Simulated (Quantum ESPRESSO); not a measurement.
System: AlP, space group F-43m.

The structure is cubic, space group F-43m (No. 216). Conventional cell: a = 5.405 Å, b = 5.405 Å, c = 5.405 Å, α = 90.00°, β = 90.00°, γ = 90.00°. Al has 4 P at 2.34 Å nearest. Nearest to P lie 4 Al at 2.34 Å. Farther neighbours are not listed.

```
Al P
1.0
     0.00000    2.70258    2.70258
     2.70258    0.00000    2.70258
     2.70258    2.70258    0.00000
Al P
1 1
Direct
  0.00000 0.00000 0.00000
  0.25000 0.25000 0.25000
```

Level of theory: DFT LDA, scalar-relativistic, plane waves, GBRV ultrasoft pseudopotentials, in Quantum ESPRESSO 7.5. Settings: cutoff 40 Ry, 8×8×8 k-mesh, fixed occupations, response threshold 1.00e-18, field response on, q point (0, 0, 0).

No LO-TO term.

The database entry behind the starting cell differs from later determinations by our own check (0.1 to 0.3 % short, probably kX units), so it need not match the best structure at ambient conditions.

Question: What does the calculation give for the vibrational modes at Γ?

2 atoms give 6 modes, of which three are translations at zero and 3 are optical. In the optical mode the centre of mass rests, so Al takes the share M(P)/(M(Al) + M(P)) = 53 % of the kinetic energy. The highest mode in this list at Γ, 449.7 cm⁻¹, has its largest share on Al (53 % of the kinetic energy).

No LO-TO term. The modes at Γ (shares of kinetic energy by element, %) (negative means imaginary):

| mode | frequency (cm⁻¹) | symmetry | Al % | P % |
| --- | --- | --- | --- | --- |
| 1 | -7.2 | T_2 G_15 P_4 I+R | 47 | 53 |
| 2 | -7.2 | T_2 G_15 P_4 I+R | 47 | 53 |
| 3 | -7.2 | T_2 G_15 P_4 I+R | 47 | 53 |
| 4 | 449.7 | T_2 G_15 P_4 I+R | 53 | 47 |
| 5 | 449.7 | T_2 G_15 P_4 I+R | 53 | 47 |
| 6 | 449.7 | T_2 G_15 P_4 I+R | 53 | 47 |

Displacements in mode 4 (449.7 cm⁻¹), the largest set to 1:
```
Al1  0.50 -1.00  0.41
P2  -0.43  0.87 -0.35
```

Measured cost of this study's runs, whether or not they are used above (LDA, AlP, cutoff 40 Ry), on shared hosts:

| program | run | atoms | k-mesh | supercell | hardware | runs | wall time |
| --- | --- | --- | --- | --- | --- | --- | --- |
| Quantum ESPRESSO's pw.x | SCF | 2 | 6×6×6 | – | 8 MPI ranks of Arm Neoverse V2 | 1 | 1.2 s |
| Quantum ESPRESSO's pw.x | cell relaxation | 2 | 8×8×8 | – | 8 MPI ranks of Arm Neoverse V2 | 1 | 3.9 s |
| Quantum ESPRESSO's pw.x | SCF | 2 | 8×8×8 | – | 8 MPI ranks of Arm Neoverse V2 | 6 | 1.6 to 1.7 s each |
| Quantum ESPRESSO's ph.x | phonons by linear response | 2 | 8×8×8 | – | 8 MPI ranks of Arm Neoverse V2 | 6 | 13 to 15 s each |
| Quantum ESPRESSO's pw.x | SCF | 54 in the unit cell | 2×2×2 | 3×3×3 | 4 MPI ranks of Arm Neoverse V2 | 7 | 9.6 to 10 min each |

Each time is that of one step. Some steps read the files of earlier runs, which need not all be listed here.

[Logs are printed without paths, hosts, clocks, repeated set-up lines and the standing remarks that a program may print on its own settings, such as how far it seeks lower states.]

[Hosts, paths, dates, database ids (printed as entryN), source tags and the programs' standing remarks are cut or masked in the printed files.]

[A step with changed settings may run another functional than the one named; its input shows which.]
